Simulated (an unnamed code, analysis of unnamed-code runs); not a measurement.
**Li vacancy with H in LiTaO3: local vibrational mode, PBE**

Aim: the local vibrational mode of the Li vacancy with H in LiTaO3, to be set beside the measurement. Set-up: PBE, 80-site cell, PBE lattice, 420 eV, k: the single point 1/4 1/4 1/4. The model is a cell of 80 host atoms with 1 Li taken out and 1 H put in. The frequencies come from force constants among the defect atom and its neighbours, with the masses of the isotopes named. A local or semilocal functional is the cheapest first rung.

**The experiment.** O-H stretch, 1H: 3475 cm⁻¹, by FT-IR absorption (“Optical Properties of Mg, Fe, Co-Doped Near-Stoichiometric LiTaO3 Single Crystals”, 2012, pmc:5448910). The calculation is set beside it at the end.

Calculated with the unnamed code; plane-wave PAW DFT, PBE; relaxation of all atoms of a defect supercell.

### Step 1. The structure

The cell holds 80 atoms: 15 Li, 16 Ta, 48 O and 1 H. Cell: a = 11.049 Å, b = 11.049 Å, c = 11.049 Å, α = 56.1°, β = 56.1°, γ = 56.1°. It derives from LiTaO3 (space group R3c). Nearest the centre at fractional (0.610, 0.610, 0.610): H80 at 1.06 Å, O65 at 2.06 Å, O56 at 2.06 Å, O37 at 2.06 Å, O68 at 2.32 Å, O39 at 2.32 Å, O60 at 2.32 Å, Ta3 at 3.06 Å.

The host's primitive cell comes from a first run (plane-wave PAW DFT, PBE; relaxation of the host's cell and atoms): vectors of 5.525, 5.525 and 5.525 Å. That is 10.83 Å³ an atom, 2.5 % over the diffraction cell's volume. The supercell is built on it.

### Step 2. Relaxation, charge 0

Every later number rests on the structure around the defect, so the atoms are relaxed at the host's lattice first.

Contents of relax/input.yaml:

```yaml
relax:
  f_tol: 0.01
  max_steps: 80
  random_displacement: { amplitude: 0.02, seed: 990 }
crystal:
  lattice:
    - [5.1915499, 2.9973427, 9.28150886]
    - [-5.1915499, 2.9973427, 9.28150886]
    - [0.0, -5.99468549, 9.28150882]
  atoms:
    - { symbol: Li, position: [0.358739674, 0.358739674, 0.358739674] }
    - { symbol: Li, position: [0.108739674, 0.108739674, 0.108739674] }
    - { symbol: Ta, position: [0.499806677, 0.499806677, 0.499806677] }
    - { symbol: Ta, position: [0.249806677, 0.249806677, 0.249806677] }
    - { symbol: O, position: [0.136613302, 0.31876062, 0.440529727] }
    - { symbol: O, position: [0.31876062, 0.440529727, 0.136613302] }
    - { symbol: O, position: [0.440529727, 0.136613302, 0.31876062] }
    - { symbol: O, position: [0.190529727, 0.06876062, 0.386613302] }
    - { symbol: O, position: [0.386613302, 0.190529727, 0.06876062] }
    - { symbol: O, position: [0.06876062, 0.386613302, 0.190529727] }
    - { symbol: Li, position: [0.358739674, 0.358739674, 0.858739674] }
    - { symbol: Li, position: [0.108739674, 0.108739674, 0.608739674] }
    - { symbol: Ta, position: [0.499806677, 0.499806677, 0.999806677] }
    - { symbol: Ta, position: [0.249806677, 0.249806677, 0.749806677] }
    - { symbol: O, position: [0.136613302, 0.31876062, 0.940529727] }
    - { symbol: O, position: [0.31876062, 0.440529727, 0.636613302] }
    - { symbol: O, position: [0.440529727, 0.136613302, 0.81876062] }
    - { symbol: O, position: [0.190529727, 0.06876062, 0.886613302] }
    - { symbol: O, position: [0.386613302, 0.190529727, 0.56876062] }
    - { symbol: O, position: [0.06876062, 0.386613302, 0.690529727] }
    - { symbol: Li, position: [0.358739674, 0.858739674, 0.358739674] }
    - { symbol: Li, position: [0.108739674, 0.608739674, 0.108739674] }
    - { symbol: Ta, position: [0.499806677, 0.999806677, 0.499806677] }
    - { symbol: Ta, position: [0.249806677, 0.749806677, 0.249806677] }
    - { symbol: O, position: [0.136613302, 0.81876062, 0.440529727] }
    - { symbol: O, position: [0.31876062, 0.940529727, 0.136613302] }
    - { symbol: O, position: [0.440529727, 0.636613302, 0.31876062] }
    - { symbol: O, position: [0.190529727, 0.56876062, 0.386613302] }
    - { symbol: O, position: [0.386613302, 0.690529727, 0.06876062] }
    - { symbol: O, position: [0.06876062, 0.886613302, 0.190529727] }
    - { symbol: Li, position: [0.358739674, 0.858739674, 0.858739674] }
    - { symbol: Li, position: [0.108739674, 0.608739674, 0.608739674] }
    - { symbol: Ta, position: [0.499806677, 0.999806677, 0.999806677] }
    - { symbol: Ta, position: [0.249806677, 0.749806677, 0.749806677] }
    - { symbol: O, position: [0.136613302, 0.81876062, 0.940529727] }
    - { symbol: O, position: [0.31876062, 0.940529727, 0.636613302] }
    - { symbol: O, position: [0.440529727, 0.636613302, 0.81876062] }
    - { symbol: O, position: [0.190529727, 0.56876062, 0.886613302] }
    - { symbol: O, position: [0.386613302, 0.690529727, 0.56876062] }
    - { symbol: O, position: [0.06876062, 0.886613302, 0.690529727] }
    - { symbol: Li, position: [0.858739674, 0.358739674, 0.358739674] }
    - { symbol: Li, position: [0.608739674, 0.108739674, 0.108739674] }
    - { symbol: Ta, position: [0.999806677, 0.499806677, 0.499806677] }
    - { symbol: Ta, position: [0.749806677, 0.249806677, 0.249806677] }
    - { symbol: O, position: [0.636613302, 0.31876062, 0.440529727] }
    - { symbol: O, position: [0.81876062, 0.440529727, 0.136613302] }
    - { symbol: O, position: [0.940529727, 0.136613302, 0.31876062] }
    - { symbol: O, position: [0.690529727, 0.06876062, 0.386613302] }
    - { symbol: O, position: [0.886613302, 0.190529727, 0.06876062] }
    - { symbol: O, position: [0.56876062, 0.386613302, 0.190529727] }
    - { symbol: Li, position: [0.858739674, 0.358739674, 0.858739674] }
    - { symbol: Li, position: [0.608739674, 0.108739674, 0.608739674] }
    - { symbol: Ta, position: [0.999806677, 0.499806677, 0.999806677] }
    - { symbol: Ta, position: [0.749806677, 0.249806677, 0.749806677] }
    - { symbol: O, position: [0.636613302, 0.31876062, 0.940529727] }
    - { symbol: O, position: [0.81876062, 0.440529727, 0.636613302] }
    - { symbol: O, position: [0.940529727, 0.136613302, 0.81876062] }
    - { symbol: O, position: [0.690529727, 0.06876062, 0.886613302] }
    - { symbol: O, position: [0.886613302, 0.190529727, 0.56876062] }
    - { symbol: O, position: [0.56876062, 0.386613302, 0.690529727] }
    - { symbol: Li, position: [0.858739674, 0.858739674, 0.358739674] }
    - { symbol: Li, position: [0.608739674, 0.608739674, 0.108739674] }
    - { symbol: Ta, position: [0.999806677, 0.999806677, 0.499806677] }
    - { symbol: Ta, position: [0.749806677, 0.749806677, 0.249806677] }
    - { symbol: O, position: [0.636613302, 0.81876062, 0.440529727] }
    - { symbol: O, position: [0.81876062, 0.940529727, 0.136613302] }
    - { symbol: O, position: [0.940529727, 0.636613302, 0.31876062] }
    - { symbol: O, position: [0.690529727, 0.56876062, 0.386613302] }
    - { symbol: O, position: [0.886613302, 0.690529727, 0.06876062] }
    - { symbol: O, position: [0.56876062, 0.886613302, 0.190529727] }
    - { symbol: Li, position: [0.858739674, 0.858739674, 0.858739674] }
    - { symbol: Ta, position: [0.999806677, 0.999806677, 0.999806677] }
    - { symbol: Ta, position: [0.749806677, 0.749806677, 0.749806677] }
    - { symbol: O, position: [0.636613302, 0.81876062, 0.940529727] }
    - { symbol: O, position: [0.81876062, 0.940529727, 0.636613302] }
    - { symbol: O, position: [0.940529727, 0.636613302, 0.81876062] }
    - { symbol: O, position: [0.690529727, 0.56876062, 0.886613302] }
    - { symbol: O, position: [0.886613302, 0.690529727, 0.56876062] }
    - { symbol: O, position: [0.56876062, 0.886613302, 0.690529727] }
    - { symbol: H, position: [0.522444, 0.6236, 0.717003] }
basis:
  ecutwfc: 420
  xc_grid: 2
hamiltonian:
  xc: pbe
kpoints:
  mp_grid: { grid: [1, 1, 1], shift: [0.25, 0.25, 0.25] }
scf:
  occupations: { method: fermi_dirac, width: 0.01 }
  max_iter: 120
output:
  forces: true
checkpoint:
  write: "../relax.run"
  compress: false
  write_wavefunctions: true
  write_every: 100000
```

On the command line:

```sh
> dft run input.yaml --threads 2 --pin off --max-ram 3768MiB --backend cpu --events-out ev --progress --plain --runs-dir out
```

Numbers of over 12 decimals in the logs are rounded to 6 here.

Log:

```text
[... repeated set-up lines and file paths are left out, and long positions are rounded to six places ...]
Engine: dft, aarch64-unknown-linux-gnu
Pseudopotentials: kind: paw
Pseudopotential: Li, paw, valence charge 3, recommended cutoff 420 eV (normal), Li.paw
Pseudopotential: Ta, paw, valence charge 13, recommended cutoff 420 eV (normal), Ta.paw
Pseudopotential: O, paw, valence charge 6, recommended cutoff 420 eV (normal), O.paw
Pseudopotential: H, paw, valence charge 1, recommended cutoff 420 eV (normal), H.paw
Functional definition: PBE
  parameter kappa = 0.804
  parameter beta = 0.066725
  exchange = pbe_x(kappa = kappa, mu = beta*pi^2/3)
  correlation = pbe_c(beta = beta)
Crystal: 80 atoms, lattice volume = 866.569 Å³
Basis set: ecut = 420 eV, 16993 PW (Γ), exchange–correlation on 150×150×150 points (8 copies of the dense FFT grid, shifted against one another)
Bands: 351, of which v1, the nominal top of the filled ones, is band 271 counted from 1 (270 counted from 0)
Symmetry: 1 space group operations
k-points: 1
Non-local potential: Li, projectors of the file, l = 0: 3, l = 1: 2, l = 2: 1
Non-local potential: Ta, projectors of the file, l = 0: 3, l = 1: 2, l = 2: 2, l = 3: 1
Non-local potential: O, projectors of the file, l = 0: 2, l = 1: 2, l = 2: 1
Non-local potential: H, projectors of the file, l = 0: 2, l = 1: 1
PAW form: soft (Blöchl's): semilocal exchange-correlation on the pseudo side does not see the compensation charge
PAW one-centre angular grid: Li, 110 points (default); XC on 64 Gauss nodes
PAW one-centre angular grid: Ta, 590 points (default); XC on 64 Gauss nodes
PAW one-centre angular grid: O, 110 points (default); XC on 64 Gauss nodes
PAW one-centre angular grid: H, 110 points (default); XC on 64 Gauss nodes
Initial density: superposition of atomic densities (neutral atoms: chi_scale 0, normalization atom), corrected by the library's trained network
Initial wavefunctions: pseudopotential atomic-orbital guess
Functional: x = pbe(κ = 0.804, μ = 0.219515), c = pbe(β = 0.066725)
SCF iter   1: F=—  HF=-189333.994385 eV  |F-HF|=—  |Δ(HF+E_count)|=         —  Δρ=1.81e-3  dr2=1.96e-2  ethr=1.77e-3  ⟨swp⟩=6.0  Hψ=1324  notcnv=0  defer=61
preconditioner: auto → Resta (q_TF=auto, 2.523 Å⁻¹)  ε∞=5.0  [insulator: Δε(μ)=3.621 eV  Ē_g=12.341 eV  σ=0.010 eV  W_gap=1.00  n_scr=234 (ndim 8)  ℏωp=24.7 eV  f_vac=0.022  D(μ)=0.00/eV (n_scr^D=0)  ε∞_Penn≈5.0]
SCF iter   2: F=—  HF=-189333.998656 eV  |F-HF|=—  |Δ(HF+E_count)|=   4.27e-3  Δρ=9.55e-4  dr2=4.26e-3  ethr=3.61e-6  ⟨swp⟩=3.0  Hψ=681  notcnv=0  defer=75
SCF iter   3: F=—  HF=-189334.003708 eV  |F-HF|=—  |Δ(HF+E_count)|=   5.05e-3  Δρ=4.15e-4  dr2=1.39e-3  ethr=7.86e-7  ⟨swp⟩=2.0  Hψ=472  notcnv=0  defer=75
SCF iter   4: F=—  HF=-189334.004206 eV  |F-HF|=—  |Δ(HF+E_count)|=   4.99e-4  Δρ=1.12e-4  dr2=1.07e-4  ethr=2.56e-7  ⟨swp⟩=2.0  Hψ=468  notcnv=0  defer=75
SCF iter   5: F=—  HF=-189334.004254 eV  |F-HF|=—  |Δ(HF+E_count)|=   4.74e-5  Δρ=5.52e-5  dr2=2.51e-5  ethr=1.98e-8  ⟨swp⟩=3.0  Hψ=469  notcnv=0  defer=75
SCF iter   6: F=—  HF=-189334.004259 eV  |F-HF|=—  |Δ(HF+E_count)|=   4.87e-6  Δρ=2.00e-5  dr2=3.33e-6  ethr=4.63e-9  ⟨swp⟩=3.0  Hψ=470  notcnv=0  defer=75
SCF iter   7: F=-189334.004261 eV  HF=-189334.004261 eV  |F-HF|=2.31e-7  |Δ(HF+E_count)|=   2.53e-6  Δρ=1.10e-5  dr2=9.69e-7  ethr=4.61e-10  ⟨swp⟩=4.0  Hψ=1037  notcnv=0
SCF 1 converged in 7 iterations: F = -189334.004261 eV  dr2 = 9.69e-7
  greatest PAW one-centre occupation: 1.000 electrons in one spin orbital (limit 2), on the Li atom at site 1 (counted from 0), in its partial waves of l = 0
relax step   1: F+E_penalty+E_count = -189334.00426080 eV  Δ(F+E_penalty+E_count) = +0.000e0 eV  max|allowed force component| = 2.492e0 eV/Å  Δτ_max = 0.0000 Å  (7 SCF iters, dr2 threshold 2.50e-6 eV, accepted)
[... the SCF cycles and remarks between the steps are left out from here to the last step ...]
relax step   2: F+E_penalty+E_count = -189334.73213771 eV  Δ(F+E_penalty+E_count) = -7.279e-1 eV  max|allowed force component| = 9.327e-1 eV/Å  Δτ_max = 0.1942 Å  (6 SCF iters, dr2 threshold 1.00e-4 eV, accepted)
relax step   3: F+E_penalty+E_count = -189334.82977216 eV  Δ(F+E_penalty+E_count) = -9.763e-2 eV  max|allowed force component| = 6.066e-1 eV/Å  Δτ_max = 0.0939 Å  (5 SCF iters, dr2 threshold 5.44e-5 eV, accepted)
relax step   4: F+E_penalty+E_count = -189334.88362770 eV  Δ(F+E_penalty+E_count) = -5.386e-2 eV  max|allowed force component| = 3.035e-1 eV/Å  Δτ_max = 0.0362 Å  (5 SCF iters, dr2 threshold 5.15e-5 eV, accepted)
relax step   5: F+E_penalty+E_count = -189334.90709601 eV  Δ(F+E_penalty+E_count) = -2.347e-2 eV  max|allowed force component| = 1.186e-1 eV/Å  Δτ_max = 0.0433 Å  (6 SCF iters, dr2 threshold 2.30e-5 eV, accepted)
relax step   6: F+E_penalty+E_count = -189334.90261961 eV  Δ(F+E_penalty+E_count) = +4.476e-3 eV  max|allowed force component| = 1.174e-1 eV/Å  Δτ_max = 0.1389 Å  (7 SCF iters, dr2 threshold 2.15e-6 eV, rejected (line search))
relax step   7: F+E_penalty+E_count = -189334.91658100 eV  Δ(F+E_penalty+E_count) = -9.485e-3 eV  max|allowed force component| = 6.204e-2 eV/Å  Δτ_max = 0.0279 Å  (9 SCF iters, accepted)
relax step   8: F+E_penalty+E_count = -189334.91720254 eV  Δ(F+E_penalty+E_count) = -6.215e-4 eV  max|allowed force component| = 3.925e-2 eV/Å  Δτ_max = 0.0140 Å  (7 SCF iters, dr2 threshold 5.88e-7 eV, accepted)
relax step   9: F+E_penalty+E_count = -189334.91750853 eV  Δ(F+E_penalty+E_count) = -3.060e-4 eV  max|allowed force component| = 1.513e-2 eV/Å  Δτ_max = 0.0088 Å  (7 SCF iters, dr2 threshold 4.22e-7 eV, accepted)
SCF iter   1: F=—  HF=-189334.917563 eV  |F-HF|=—  |Δ(HF+E_count)|=         —  Δρ=3.00e-4  dr2=6.76e-4  ethr=1.35e-6  ⟨swp⟩=4.0  Hψ=768  notcnv=0  defer=75
SCF iter   2: F=—  HF=-189334.917510 eV  |F-HF|=—  |Δ(HF+E_count)|=   5.25e-5  Δρ=1.62e-4  dr2=1.67e-4  ethr=1.25e-7  ⟨swp⟩=1.0  Hψ=404  notcnv=0  defer=75
SCF iter   3: F=—  HF=-189334.917485 eV  |F-HF|=—  |Δ(HF+E_count)|=   2.56e-5  Δρ=7.90e-5  dr2=6.37e-5  ethr=3.08e-8  ⟨swp⟩=2.0  Hψ=515  notcnv=0  defer=75
SCF iter   4: F=—  HF=-189334.917632 eV  |F-HF|=—  |Δ(HF+E_count)|=   1.47e-4  Δρ=1.71e-5  dr2=3.32e-6  ethr=1.18e-8  ⟨swp⟩=2.0  Hψ=420  notcnv=0  defer=75
SCF iter   5: F=—  HF=-189334.917632 eV  |F-HF|=—  |Δ(HF+E_count)|=   2.94e-7  Δρ=6.47e-6  dr2=3.36e-7  ethr=6.12e-10  ⟨swp⟩=2.0  Hψ=528  notcnv=0  defer=75
SCF iter   6: F=—  HF=-189334.917632 eV  |F-HF|=—  |Δ(HF+E_count)|=   1.29e-7  Δρ=5.03e-6  dr2=1.94e-7  ethr=1.85e-11  ⟨swp⟩=4.0  Hψ=1040  notcnv=0
SCF iter   7: F=-189334.917632 eV  HF=-189334.917632 eV  |F-HF|=6.93e-9  |Δ(HF+E_count)|=   1.71e-8  Δρ=9.81e-7  dr2=7.99e-9  ethr=1.85e-11  ⟨swp⟩=2.0  Hψ=1015  notcnv=0
SCF 10 converged in 7 iterations: F = -189334.917632 eV  dr2 = 7.99e-9
relax step  10: F+E_penalty+E_count = -189334.91763219 eV  Δ(F+E_penalty+E_count) = -1.237e-4 eV  max|allowed force component| = 9.235e-3 eV/Å  Δτ_max = 0.0084 Å  (7 SCF iters, accepted)
NSCF: frozen V_eff on 1 k-points
the band table was solved once a step of the walk had ended and its energy, with any forces and stress, was formed, with the checks that follow a solve (1414 applications of the Hamiltonian). They found nothing against the state; [...]
SCF converged after 7 iterations
Free energy (F): -189334.917632 eV
Harris-Foulkes:  -189334.917632 eV  (|F-HF|=6.93e-9)
Internal energy: -189334.917632 eV  (E = F + TS)
E sigma→0 (E₀):  -189334.917632 eV
Fermi energy:    9.279269 eV
--- Per-component energies (eV) ---
  E_band       = -4861.905175
  E_kinetic    = 14567.260063
  E_local      = -32570.703577  (includes V_loc(G=0)·N_el)
  E_nonlocal   = 2032.742997
  E_hartree    = 11411.996514
  E_xc         = -7202.950465
  E_vxc        = -7995.790167  (∫ρ·V_xc dr)
  E_paw        = -142255.577752  (= ΣΔE_a)
  E_vpaw       = -3719.527853  (= ΣTr[D̂ρ^β])
  E_aug_tail   = 0.119753  (compensation charges beyond the density's cutoff)
  E_ewald      = -35317.805164
  E_smearing   = -0.000000  (= −TS)
  E_closure    = 0.000000  (closes the sum)
  Σ components = -189334.917632   (vs F -189334.917632, Δ=0.00e0)
--- Forces (eV/Å), atoms counted from 1 ---
  atom   1  Li     0.00078076     0.00253696    -0.00161614
  atom   2  Li    -0.00055578    -0.00064702     0.00189311
  [... 10 atoms left out ...]
  atom  13  Ta     0.00312901     0.00217048    -0.00543347
  [... 20 atoms left out ...]
  atom  34  Ta     0.00464151    -0.00328068     0.00483177
  [... 1 atom left out ...]
  atom  36  O      0.00271949     0.00050577    -0.00105623
  atom  37  O      0.00352650     0.00681950    -0.00306476
  [... 1 atom left out ...]
  atom  39  O      0.00002109    -0.00154363     0.00476168
  [... 16 atoms left out ...]
  atom  56  O     -0.00006894     0.00588525     0.00415277
  [... 3 atoms left out ...]
  atom  60  O     -0.00480445     0.00114210    -0.00562301
  [... 4 atoms left out ...]
  atom  65  O     -0.00473504    -0.00010947     0.00198503
  [... 2 atoms left out ...]
  atom  68  O      0.00050378    -0.00130248    -0.00031023
  [... 11 atoms left out ...]
  atom  80  H     -0.00923521    -0.00163121    -0.00451545
  max |Σ_I F_I| component: 9.97e-6 eV/Å
--- Band table (eV) ---
  k-point 0: bands = ["-59.8336", "-59.7874", "-59.7634", "-59.7216", [... 343 left out ...] "17.4812", "17.4990", "17.5467", "17.5835"]
--- Relaxed structure (10 steps of the walk, 9 accepted, 0 SCFs on fresh bases) ---
  F+E_penalty+E_count = -189334.91763219 eV   max|allowed force component| = 9.235e-3 eV/Å
  atoms:
    - { symbol: Li, position: [0.351900, 0.355031, 0.370204] }
    - { symbol: Li, position: [0.113451, 0.106394, 0.104123] }
    [... 10 atoms left out ...]
    - { symbol: Ta, position: [0.503153, 0.487987, 1.017423] }
    [... 20 atoms left out ...]
    - { symbol: Ta, position: [0.244961, 0.753550, 0.744854] }
    [... 1 atom left out ...]
    - { symbol: O, position: [0.318394, 0.940090, 0.634039] }
    - { symbol: O, position: [0.449684, 0.636425, 0.811626] }
    [... 1 atom left out ...]
    - { symbol: O, position: [0.379474, 0.692976, 0.567365] }
    [... 16 atoms left out ...]
    - { symbol: O, position: [0.824374, 0.432286, 0.641644] }
    [... 3 atoms left out ...]
    - { symbol: O, position: [0.565408, 0.382417, 0.692604] }
    [... 4 atoms left out ...]
    - { symbol: O, position: [0.639231, 0.826368, 0.432250] }
    [... 2 atoms left out ...]
    - { symbol: O, position: [0.691531, 0.565611, 0.381739] }
    [... 11 atoms left out ...]
    - { symbol: H, position: [0.544435, 0.627001, 0.718884] }
```

The job ended after 4.6 min (2 threads of Arm Neoverse V2, shared host; peak memory 2 GiB; 9.1 min of CPU time).

(Part 1 of 2 ends here.)

[Logs are printed without paths, hosts, clocks, repeated set-up lines and the standing remarks that a program may print on its own settings, such as how far it seeks lower states.]

[Hosts, paths, dates, database ids (printed as entryN), source tags and the programs' standing remarks are cut or masked in the printed files.]

[For some hosts the program warned that the k-mesh of the response run may be too coarse for force constants and the static dielectric constant; such warnings are not shown here.]
